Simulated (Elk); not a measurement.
# Which kernel shows the exciton? All-electron spectra of CdS (Hawleyite)

Aim: the absorption spectrum of CdS (Hawleyite) from independent particles, RPA, two TDDFT kernels and the Bethe-Salpeter equation.

Main program and level: Elk 11.2.3 (patched build); PBE with a scissors shift, linear response and BSE, all-electron APW+lo.

**1. The starting structure**

It takes space group F-43m (No. 216, cubic). Conventional cell: a = 5.833 Å, b = 5.833 Å, c = 5.833 Å, α = 90.00°, β = 90.00°, γ = 90.00°. Nearest to Cd lie 4 S at 2.53 Å. Nearest to S lie 4 Cd at 2.53 Å. Farther neighbours and most contacts between anions are not listed.

The cell and positions come from the Crystallography Open Database and are kept as given unless a step says otherwise.

**2. Ground state**

File elk.in:

```
tasks
  0

xctype
  20

rgkmax
  8.5

gmaxvr
  18.0

lmaxapw
  10

lmaxo
  8

nxlo
  2

lorbcnd
  .true.

autolinengy
  .true.

tshift
  .false.

ngridk
  6 6 6

swidth
  0.0005

maxscl
  80

sppath
  './'

avec
  -0.0000000000 5.5113862425 5.5113862425
  5.5113862425 -0.0000000000 5.5113862425
  5.5113862425 5.5113862425 -0.0000000000

atoms
  2
  'Cd.in'
  1
  0.0000000000 0.0000000000 0.0000000000
  'S.in'
  1
  0.2500000000 0.2500000000 0.2500000000
```

Command:

```
$ OMP_NUM_THREADS=8 elk > log
```

Numbers of over 12 decimals in the logs are rounded to 6 here.

Output:

```text
┌─────────────────────────┐
│ Elk code version 11.2.3 │
└─────────────────────────┘

All units are atomic (Hartree, Bohr, etc.)

┌─────────────────────────────────────────────────┐
│ Ground-state run starting from atomic densities │
└─────────────────────────────────────────────────┘

Lattice vectors :
  -0.000000000       5.511386243       5.511386243
   5.511386243      -0.000000000       5.511386243
   5.511386243       5.511386243      -0.000000000

Reciprocal lattice vectors :
 -0.5700185970      0.5700185970      0.5700185970
  0.5700185970     -0.5700185970      0.5700185970
  0.5700185970      0.5700185970     -0.5700185970

Unit cell volume      :    334.8208843
Brillouin zone volume :   0.7408445084

Muffin-tin inner radius fraction :   0.1000000000E-01

Nuclei treated as point charges

Species : 1 (Cd)
 parameters loaded from : Cd.in
 name : cadmium
 nuclear charge    :   -48.00000000
 electronic charge :    48.00000000
 atomic mass :    204912.7176
 muffin-tin radius :    2.558291935
 number of radial points in muffin-tin :   1193
 inner part over the whole radius :   0.9885644014E-02
 number on inner part of muffin-tin    :    849
 approximate nuclear radius :   0.8708852602E-04
 number of mesh points to nuclear radius :    426
 atomic positions (lattice), magnetic fields (Cartesian) :
  1 :   0.00000000  0.00000000  0.00000000    0.00000000  0.00000000  0.00000000

Species : 2 (S)
 parameters loaded from : S.in
 name : sulphur
 nuclear charge    :   -16.00000000
 electronic charge :    16.00000000
 atomic mass :    58450.91931
 muffin-tin radius :    2.164708561
 number of radial points in muffin-tin :    793
 inner part over the whole radius :   0.9938940914E-02
 number on inner part of muffin-tin    :    554
 approximate nuclear radius :   0.6195814986E-04
 number of mesh points to nuclear radius :    251
 atomic positions (lattice), magnetic fields (Cartesian) :
  1 :   0.25000000  0.25000000  0.25000000    0.00000000  0.00000000  0.00000000

Total number of atoms per unit cell :    2
Total muffin-tin volume :    112.6256821
 ratio of muffin-tin to unit cell volume :   0.3363759173

Spin treatment :
 spin-unpolarised

Number of Bravais lattice symmetries :   48
Number of crystal symmetries         :   24
Crystal has no inversion symmetry
Complex Hermitian eigensolver will be used

k-point grid :      6     6     6
k-point offset :    0.000000000       0.000000000       0.000000000
k-point set is reduced with full crystal symmetry group
Total number of k-points :       22

Muffin-tin radius times maximum |G+k| :    8.500000000
 using average radius
Maximum |G+k| for APW functions       :    3.599406778
Maximum (1/2)|G+k|²                   :    6.477864578
Maximum |G| for potential and density :    18.00000000
Constant for pseudocharge density :   12
 order of it for each species :   19  19
[...]
sum of occupied eigenvalues :     -3592.1381186999
 electron kinetic            :      6267.5344959533
 core electron kinetic       :      6069.7662729783
 Coulomb                     :     -12082.784410813
 Coulomb potential           :     -9621.5063097996
 nuclear-nuclear             :     -588.28305570748
 electron-nuclear            :     -13378.807185659
 Hartree                     :      1884.3058305533
 Madelung                    :     -7272.0312559132
 xc potential                :     -238.16630485362
 exchange                    :     -177.22957591058
 correlation                 :     -3.198663
 electron entropic           :    -0.10207179780318E-11
 total energy                :     -5995.6781533425

Difference between fixed linearisation and Fermi energies (dlefe) :  -0.1666613610

Density of states at Fermi energy :   0.1998754146E-06
 (states/Hartree/unit cell)

Estimated indirect band gap :   0.6821316660E-01
 from k-point 1 to k-point 1
Estimated direct band gap   :   0.6821316660E-01
 at k-point 1

Charges :
 core                        :    40.00000000
 valence                     :    24.00000000
 interstitial                :    2.885627659
 muffin-tins (core leakage)
  species : 1 (Cd)
   atom 1                    :    46.39725030     (  0.3169479211E-03)
  species : 2 (S)
   atom 1                    :    14.71712204     (  0.8689612370E-04)
 total in muffin-tins        :    61.11437234
 total calculated charge     :    63.99975510
 total charge                :    64.00000000
 error                       :   0.2448977194E-03

[... loops left out ...]

┌──────────────────┐
│ Loop number : 16 │
└──────────────────┘

Energies :
 Fermi                       :     0.120449
 sum of occupied eigenvalues :     -3585.7568299926
 electron kinetic            :      6268.1857771678
 core electron kinetic       :      6069.1614240529
 Coulomb                     :     -12083.020943182
 Coulomb potential           :     -9618.8432418102
 nuclear-nuclear             :     -588.28305570748
 electron-nuclear            :     -13381.750840429
 Hartree                     :      1887.0129529543
 Madelung                    :     -7273.5993222773
 xc potential                :     -235.09936535025
 exchange                    :     -177.23111896034
 correlation                 :     -3.201759
 electron entropic           :    -0.10215196323480E-11
 total energy                :     -5995.2680437168

Difference between fixed linearisation and Fermi energies (dlefe) :  -0.2094267292

Density of states at Fermi energy :   0.1998768931E-06
 (states/Hartree/unit cell)

Estimated indirect band gap :   0.4198969526E-01
 from k-point 1 to k-point 1
Estimated direct band gap   :   0.4198969526E-01
 at k-point 1

Charges :
 core                        :    40.00000000
 valence                     :    24.00000000
 interstitial                :    2.962564461
 muffin-tins (core leakage)
  species : 1 (Cd)
   atom 1                    :    46.59389587     (  0.3057576214E-03)
  species : 2 (S)
   atom 1                    :    14.44353967     (  0.8875496009E-04)
 total in muffin-tins        :    61.03743554
 total calculated charge     :    63.99975531
 total charge                :    64.00000000
 error                       :   0.2446902765E-03

┌──────────────────────────────┐
│ Self-consistent loop stopped │
└──────────────────────────────┘

Warning : core states of species 1 leak from the muffin-tin :   0.3057576214E-03

Wrote STATE.OUT
```

Wall time 11 s (8 threads of Arm Neoverse V2, shared host); peak memory 0.23 GiB; 54 s of CPU time.

Gap 1.14 eV, least direct gap 1.14 eV on this mesh.

**3. TB09 potential**

The TB09 potential is fitted to give wider gaps than a GGA at the cost of a density functional; the difference of the two least direct gaps sets the scissors shift.

Edit elk.in of step 2 so:

```diff
@@ -4,3 +4,3 @@
 xctype
-  20
+  100 208 12
 
@@ -18,9 +18,3 @@
 
-nxlo
-  2
-
 lorbcnd
-  .true.
-
-autolinengy
   .true.
@@ -37,3 +31,12 @@
 maxscl
-  80
+  35
+
+mixtype
+  3
+
+epspot
+  1.e-5
+
+epsengy
+  1.0
```

Command:

```
$ OMP_NUM_THREADS=8 elk > log
```

Output:

```text
┌─────────────────────────┐
│ Elk code version 11.2.3 │
└─────────────────────────┘

All units are atomic (Hartree, Bohr, etc.)

┌─────────────────────────────────────────────────┐
│ Ground-state run starting from atomic densities │
└─────────────────────────────────────────────────┘

Lattice vectors :
  -0.000000000       5.511386243       5.511386243
   5.511386243      -0.000000000       5.511386243
   5.511386243       5.511386243      -0.000000000

Reciprocal lattice vectors :
 -0.5700185970      0.5700185970      0.5700185970
[...]
muffin-tins (core leakage)
  species : 1 (Cd)
   atom 1                    :    46.52321477     (  0.2832104799E-03)
  species : 2 (S)
   atom 1                    :    14.59287967     (  0.8238507109E-04)
 total in muffin-tins        :    61.11609445
 total calculated charge     :    63.99982244
 total charge                :    64.00000000
 error                       :   0.1775610535E-03

Tran-Blaha '09 constant c :    1.291100816

┌──────────────────────────────┐
│ Self-consistent loop stopped │
└──────────────────────────────┘

Warning : core states of species 1 leak from the muffin-tin :   0.2832104799E-03

Wrote STATE.OUT
[key lines of the parts left out:]
total energy                :     -5814.4632081711
```

Wall time 41 s (8 threads); peak memory 0.28 GiB.

Gap 2.69 eV, least direct gap 2.69 eV on this mesh. The potential's own target was not met, but the gap had settled. The shift taken is 1.545 eV.

**4. Shifted mesh for spectra**

Spectra converge faster on a mesh shifted off the symmetry points, so the states are solved again there.

Edit elk.in of step 3 so:

```diff
@@ -4,3 +4,3 @@
 xctype
-  100 208 12
+  20
 
@@ -18,3 +18,9 @@
 
+nxlo
+  2
+
 lorbcnd
+  .true.
+
+autolinengy
   .true.
@@ -25,3 +31,3 @@
 ngridk
-  6 6 6
+  4 4 4
 
@@ -31,12 +37,9 @@
 maxscl
-  35
+  80
 
-mixtype
-  3
+vkloff
+  0.05 0.15 0.25
 
-epspot
-  1.e-5
-
-epsengy
-  1.0
+nempty
+  10
```

Command:

```
$ OMP_NUM_THREADS=8 elk > log
```

Output:

```text
┌─────────────────────────┐
│ Elk code version 11.2.3 │
└─────────────────────────┘

All units are atomic (Hartree, Bohr, etc.)

┌─────────────────────────────────────────────────┐
│ Ground-state run starting from atomic densities │
└─────────────────────────────────────────────────┘

Lattice vectors :
  -0.000000000       5.511386243       5.511386243
   5.511386243      -0.000000000       5.511386243
   5.511386243       5.511386243      -0.000000000

Reciprocal lattice vectors :
 -0.5700185970      0.5700185970      0.5700185970
[...]
interstitial                :    2.961059778
 muffin-tins (core leakage)
  species : 1 (Cd)
   atom 1                    :    46.59323110     (  0.3057609400E-03)
  species : 2 (S)
   atom 1                    :    14.44570912     (  0.8878312592E-04)
 total in muffin-tins        :    61.03894022
 total calculated charge     :    63.99975865
 total charge                :    64.00000000
 error                       :   0.2413475424E-03

┌──────────────────────────────┐
│ Self-consistent loop stopped │
└──────────────────────────────┘

Warning : core states of species 1 leak from the muffin-tin :   0.3057609400E-03

Wrote STATE.OUT
[key lines of the parts left out:]
total energy                :     -5995.2674608573
```

Wall time 24 s (8 threads); peak memory 0.25 GiB; 2.6 min of CPU time.

Gap 1.43 eV, least direct gap 1.43 eV on this mesh.

**5. Independent particles**

The simplest spectrum: a sum over transitions, no local fields.

Edit elk.in of step 4 so:

```diff
@@ -1,3 +1,4 @@
 tasks
-  0
+  120
+  121
 
@@ -33,8 +34,2 @@
 
-swidth
-  0.0005
-
-maxscl
-  80
-
 vkloff
@@ -44,2 +39,20 @@
   10
+
+swidth
+  0.00551
+
+scissor
+  0.05678
+
+gmaxrf
+  2.5
+
+wplot
+  233 100 0
+  0.0 0.4295
+
+optcomp
+  1 1
+  2 2
+  3 3
```

Command:

```
$ OMP_NUM_THREADS=8 elk > log
```

Output:

```text
┌─────────────────────────────────┐
│ Elk code version 11.2.3 started │
└─────────────────────────────────┘

Info(readinput): the functional depends on the density's gradient
 muffin-tin radial points multiplied by    2.00000
 (not where nrmtscf is given)

┌────────────────────┐
│ Current task : 120 │
└────────────────────┘
Info(checkmt): changed muffin-tin radius of species 1 (Cd) from   2.6000 to   2.5583
Info(checkmt): changed muffin-tin radius of species 2 (S) from   2.2000 to   2.1647

Info(genpmat): 1 of 64 k-points
Info(genpmat): 2 of 64 k-points
[... further progress lines ...]

Info(writepmat):
 momentum matrix elements written to file PMAT.OUT

┌────────────────────┐
│ Current task : 121 │
└────────────────────┘
Info(dielectric): 1 of 64 k-points
Info(dielectric): 5 of 64 k-points
[... further progress lines ...]

Info(dielectric):
 dielectric tensor written to EPSILON_ij.OUT
 optical conductivity written to SIGMA_ij.OUT
 for components
  i = 1, j = 1
  i = 2, j = 2
  i = 3, j = 3

┌──────────────────┐
│ Elk code stopped │
└──────────────────┘
```

The job ended after 1.4 s (8 threads; peak memory 0.16 GiB).

ε(0) = 5.76, tallest peak 12.8 at 7.22 eV.

**6. RPA with local fields**

Local fields come in through the Hartree kernel.

Edit elk.in of step 5 so:

```diff
@@ -1,4 +1,3 @@
 tasks
-  120
-  121
+  320
 
@@ -47,3 +46,3 @@
 gmaxrf
-  2.5
+  1.5
 
@@ -57,2 +56,5 @@
   3 3
+
+fxctype
+  1
```

Command:

```
$ OMP_NUM_THREADS=8 elk > log
```

Output:

```text
┌─────────────────────────────────┐
│ Elk code version 11.2.3 started │
└─────────────────────────────────┘

Info(readinput): the functional depends on the density's gradient
 muffin-tin radial points multiplied by    2.00000
 (not where nrmtscf is given)

┌────────────────────┐
│ Current task : 320 │
└────────────────────┘
Info(checkmt): changed muffin-tin radius of species 1 (Cd) from   2.6000 to   2.5583
Info(checkmt): changed muffin-tin radius of species 2 (S) from   2.2000 to   2.1647
Info(tddftlr): 1 of 64 k-points
Info(tddftlr): 2 of 64 k-points
[... further progress lines ...]

Info(tddftlr):
 Dielectric tensor written to EPSILON_TDDFT_ij.OUT
 Inverse written to EPSINV_TDDFT_ij.OUT
 Macroscopic part written to EPSM_TDDFT_ij.OUT
 for components
  i = 1, j = 1
  i = 2, j = 2
  i = 3, j = 3

 Faraday angle parameters Δδ and Δβ written to FARADAY.OUT
 MOKE Kerr angle written to KERR_TDDFT.OUT
 Magnetic linear dichroism (MLD) spectrum written to MLD.OUT

 Note that the q-vector is zero and therefore the head of the
 tensor is a 3 × 3 matrix and the wings are 3 × ngrf matrices

┌──────────────────┐
│ Elk code stopped │
└──────────────────┘
```

Run time: 2.7 s. Hardware: 8 threads; peak memory 0.17 GiB.

ε(0) = 5.33, tallest peak 9.95 at 7.22 eV.

**7. Bootstrap kernel**

The bootstrap kernel is long-ranged and tied to the screening, and can bind an exciton.

Edit elk.in of step 6 so:

```diff
@@ -58,3 +58,3 @@
 fxctype
-  1
+  210
```

Command:

```
$ OMP_NUM_THREADS=8 elk > log
```

Output:

```text
┌─────────────────────────────────┐
│ Elk code version 11.2.3 started │
└─────────────────────────────────┘

Info(readinput): the functional depends on the density's gradient
 muffin-tin radial points multiplied by    2.00000
 (not where nrmtscf is given)

┌────────────────────┐
│ Current task : 320 │
└────────────────────┘
Info(checkmt): changed muffin-tin radius of species 1 (Cd) from   2.6000 to   2.5583
Info(checkmt): changed muffin-tin radius of species 2 (S) from   2.2000 to   2.1647
Info(tddftlr): 1 of 64 k-points
Info(tddftlr): 5 of 64 k-points
[... further progress lines ...]
Info(tddftlr): done 10 bootstrap iterations
 head of matrix v⁻¹⸍² f_xc v⁻¹⸍² :   0.1466313553
  multiplied by -4π gives α :   -1.842623955

Info(tddftlr):
 Dielectric tensor written to EPSILON_TDDFT_ij.OUT
 Inverse written to EPSINV_TDDFT_ij.OUT
 Macroscopic part written to EPSM_TDDFT_ij.OUT
 for components
  i = 1, j = 1
  i = 2, j = 2
  i = 3, j = 3

 Faraday angle parameters Δδ and Δβ written to FARADAY.OUT
 MOKE Kerr angle written to KERR_TDDFT.OUT
 Magnetic linear dichroism (MLD) spectrum written to MLD.OUT

 Note that the q-vector is zero and therefore the head of the
 tensor is a 3 × 3 matrix and the wings are 3 × ngrf matrices

┌──────────────────┐
│ Elk code stopped │
└──────────────────┘
```

Elapsed: 2.6 s, on 8 threads; peak memory 0.17 GiB; 16 s of CPU time.

ε(0) = 6.03, tallest peak 9.95 at 7.17 eV.

**8. Adiabatic LDA kernel**

A local kernel lacks the 1/q² term that binds excitons in a solid.

Edit elk.in of step 7 so:

```diff
@@ -58,3 +58,3 @@
 fxctype
-  210
+  3
```

Command:

```
$ OMP_NUM_THREADS=8 elk > log
```

Output:

```text
┌─────────────────────────────────┐
│ Elk code version 11.2.3 started │
└─────────────────────────────────┘

Info(readinput): the functional depends on the density's gradient
 muffin-tin radial points multiplied by    2.00000
 (not where nrmtscf is given)

┌────────────────────┐
│ Current task : 320 │
└────────────────────┘
Info(checkmt): changed muffin-tin radius of species 1 (Cd) from   2.6000 to   2.5583
Info(checkmt): changed muffin-tin radius of species 2 (S) from   2.2000 to   2.1647
Info(tddftlr): 1 of 64 k-points
Info(tddftlr): 5 of 64 k-points
[... further progress lines ...]

Info(tddftlr):
 Dielectric tensor written to EPSILON_TDDFT_ij.OUT
 Inverse written to EPSINV_TDDFT_ij.OUT
 Macroscopic part written to EPSM_TDDFT_ij.OUT
 for components
  i = 1, j = 1
  i = 2, j = 2
  i = 3, j = 3

 Faraday angle parameters Δδ and Δβ written to FARADAY.OUT
 MOKE Kerr angle written to KERR_TDDFT.OUT
 Magnetic linear dichroism (MLD) spectrum written to MLD.OUT

 Note that the q-vector is zero and therefore the head of the
 tensor is a 3 × 3 matrix and the wings are 3 × ngrf matrices

┌──────────────────┐
│ Elk code stopped │
└──────────────────┘
```

It took 4.2 s on 8 threads; peak memory 0.17 GiB.

ε(0) = 5.46, tallest peak 10.5 at 7.22 eV.

**9. Inverse dielectric matrix**

The static inverse dielectric matrix screens the electron-hole attraction in the next steps.

Edit elk.in of step 8 so:

```diff
@@ -1,3 +1,3 @@
 tasks
-  320
+  180
 
@@ -46,3 +46,3 @@
 gmaxrf
-  1.5
+  2.5
 
@@ -56,5 +56,2 @@
   3 3
-
-fxctype
-  3
```

Command:

```
$ OMP_NUM_THREADS=8 elk > log
```

Output:

```text
┌─────────────────────────────────┐
│ Elk code version 11.2.3 started │
└─────────────────────────────────┘

Info(readinput): the functional depends on the density's gradient
 muffin-tin radial points multiplied by    2.00000
 (not where nrmtscf is given)

┌────────────────────┐
│ Current task : 180 │
└────────────────────┘
Info(checkmt): changed muffin-tin radius of species 1 (Cd) from   2.6000 to   2.5583
Info(checkmt): changed muffin-tin radius of species 2 (S) from   2.2000 to   2.1647

Info(epsinv): 1 of 10 q-points
Info(epsinv): 2 of 10 q-points
[... further progress lines ...]

Info(writeepsinv):
 inverse RPA dielectric function, ϵ⁻¹(G,G',q,w), written to EPSINV.OUT

┌──────────────────┐
│ Elk code stopped │
└──────────────────┘
```

It took 42 s on 8 threads; peak memory 0.18 GiB; 5.1 min of CPU time.

**10. BSE**

Light makes an electron and a hole together. The Bethe-Salpeter equation adds their screened attraction and their exchange, in a window of bands around the gap.

Edit elk.in of step 9 so:

```diff
@@ -1,3 +1,5 @@
 tasks
-  180
+  185
+  186
+  187
 
@@ -57,2 +59,8 @@
 
+nvbse
+  3
+
+ncbse
+  3
+
 sppath
```

Command:

```
$ OMP_NUM_THREADS=8 elk > log
```

Output:

```text
┌─────────────────────────────────┐
│ Elk code version 11.2.3 started │
└─────────────────────────────────┘

Info(readinput): the functional depends on the density's gradient
 muffin-tin radial points multiplied by    2.00000
 (not where nrmtscf is given)

┌────────────────────┐
│ Current task : 185 │
└────────────────────┘
Info(checkmt): changed muffin-tin radius of species 1 (Cd) from   2.6000 to   2.5583
Info(checkmt): changed muffin-tin radius of species 2 (S) from   2.2000 to   2.1647

Info(writehmlbse): setting up BSE Hamiltonian matrix
Info(hmlxbse): 1 of 64 k-points
Info(hmlxbse): 2 of 64 k-points
[... further progress lines ...]

Info(writehmlbse): BSE Hamiltonian matrix written to HMLBSE.OUT

┌────────────────────┐
│ Current task : 186 │
└────────────────────┘
Info(writeevbse): diagonalising the BSE Hamiltonian matrix

Info(writeevbse):
 BSE eigenvectors and eigenvalues written to EVBSE.OUT
 BSE eigenvalues written to EIGVAL_BSE.OUT

┌────────────────────┐
│ Current task : 187 │
└────────────────────┘

Info(dielectric_bse):
 dielectric tensor written to EPSILON_BSE_ij.OUT
 for components
  i = 1, j = 1
  i = 2, j = 2
  i = 3, j = 3

┌──────────────────┐
│ Elk code stopped │
└──────────────────┘
```

It took 21 s on 8 threads; peak memory 0.21 GiB.

ε(0) = 5.95, tallest peak 9.87 at 6.42 eV; lowest state 2.512 eV.

Broadening 0.15 eV; scissors 1.54 eV from TB09; shifted mesh; transition window only; mean of xx, yy and zz. Limits: finite bands, cutoff and mesh; coarse k mesh; exciton not shown settled in the k mesh. Table of ε₂, BSE by photon energy; read off at these points:

```tsv
photon energy (eV)	ε₂, BSE
0.000	0
0.250	0.0242
0.500	0.0504
0.750	0.0812
1.000	0.121
1.250	0.177
1.500	0.266
1.750	0.433
2.000	0.832
2.250	2.30
2.500	8.89
2.750	4.58
3.000	1.66
3.250	1.13
3.500	1.46
3.750	3.52
4.000	9.49
4.063	9.68
4.250	9.05
4.500	8.77
4.750	4.83
4.966	5.77
5.000	5.65
5.250	2.95
5.500	3.10
5.750	4.82
6.000	5.80
6.250	7.21
6.420	9.87
6.500	8.74
6.750	7.09
7.000	5.28
7.250	3.11
7.500	3.18
7.750	3.71
8.000	4.77
8.250	4.57
8.500	4.97
8.628	5.37
8.750	5.01
9.000	3.86
9.250	2.41
9.500	1.81
9.750	1.74
10.000	1.89
10.250	1.62
10.500	1.45
10.750	1.16
11.000	0.705
11.250	0.438
11.500	0.316
```

[end of part 1 of 2]

[Paths, hosts, dates, memory and timing lines, banners, echoed tables and standing remarks are left out of the program output.]

[Logs are printed without paths, hosts, clocks, repeated set-up lines and the standing remarks that a program may print on its own settings, such as how far it seeks lower states.]

[Runs of the session that timed out or met a known fault of the program may be left out.]

[Hosts, paths, dates, database ids (printed as entryN), source tags and the programs' standing remarks are cut or masked in the printed files.]
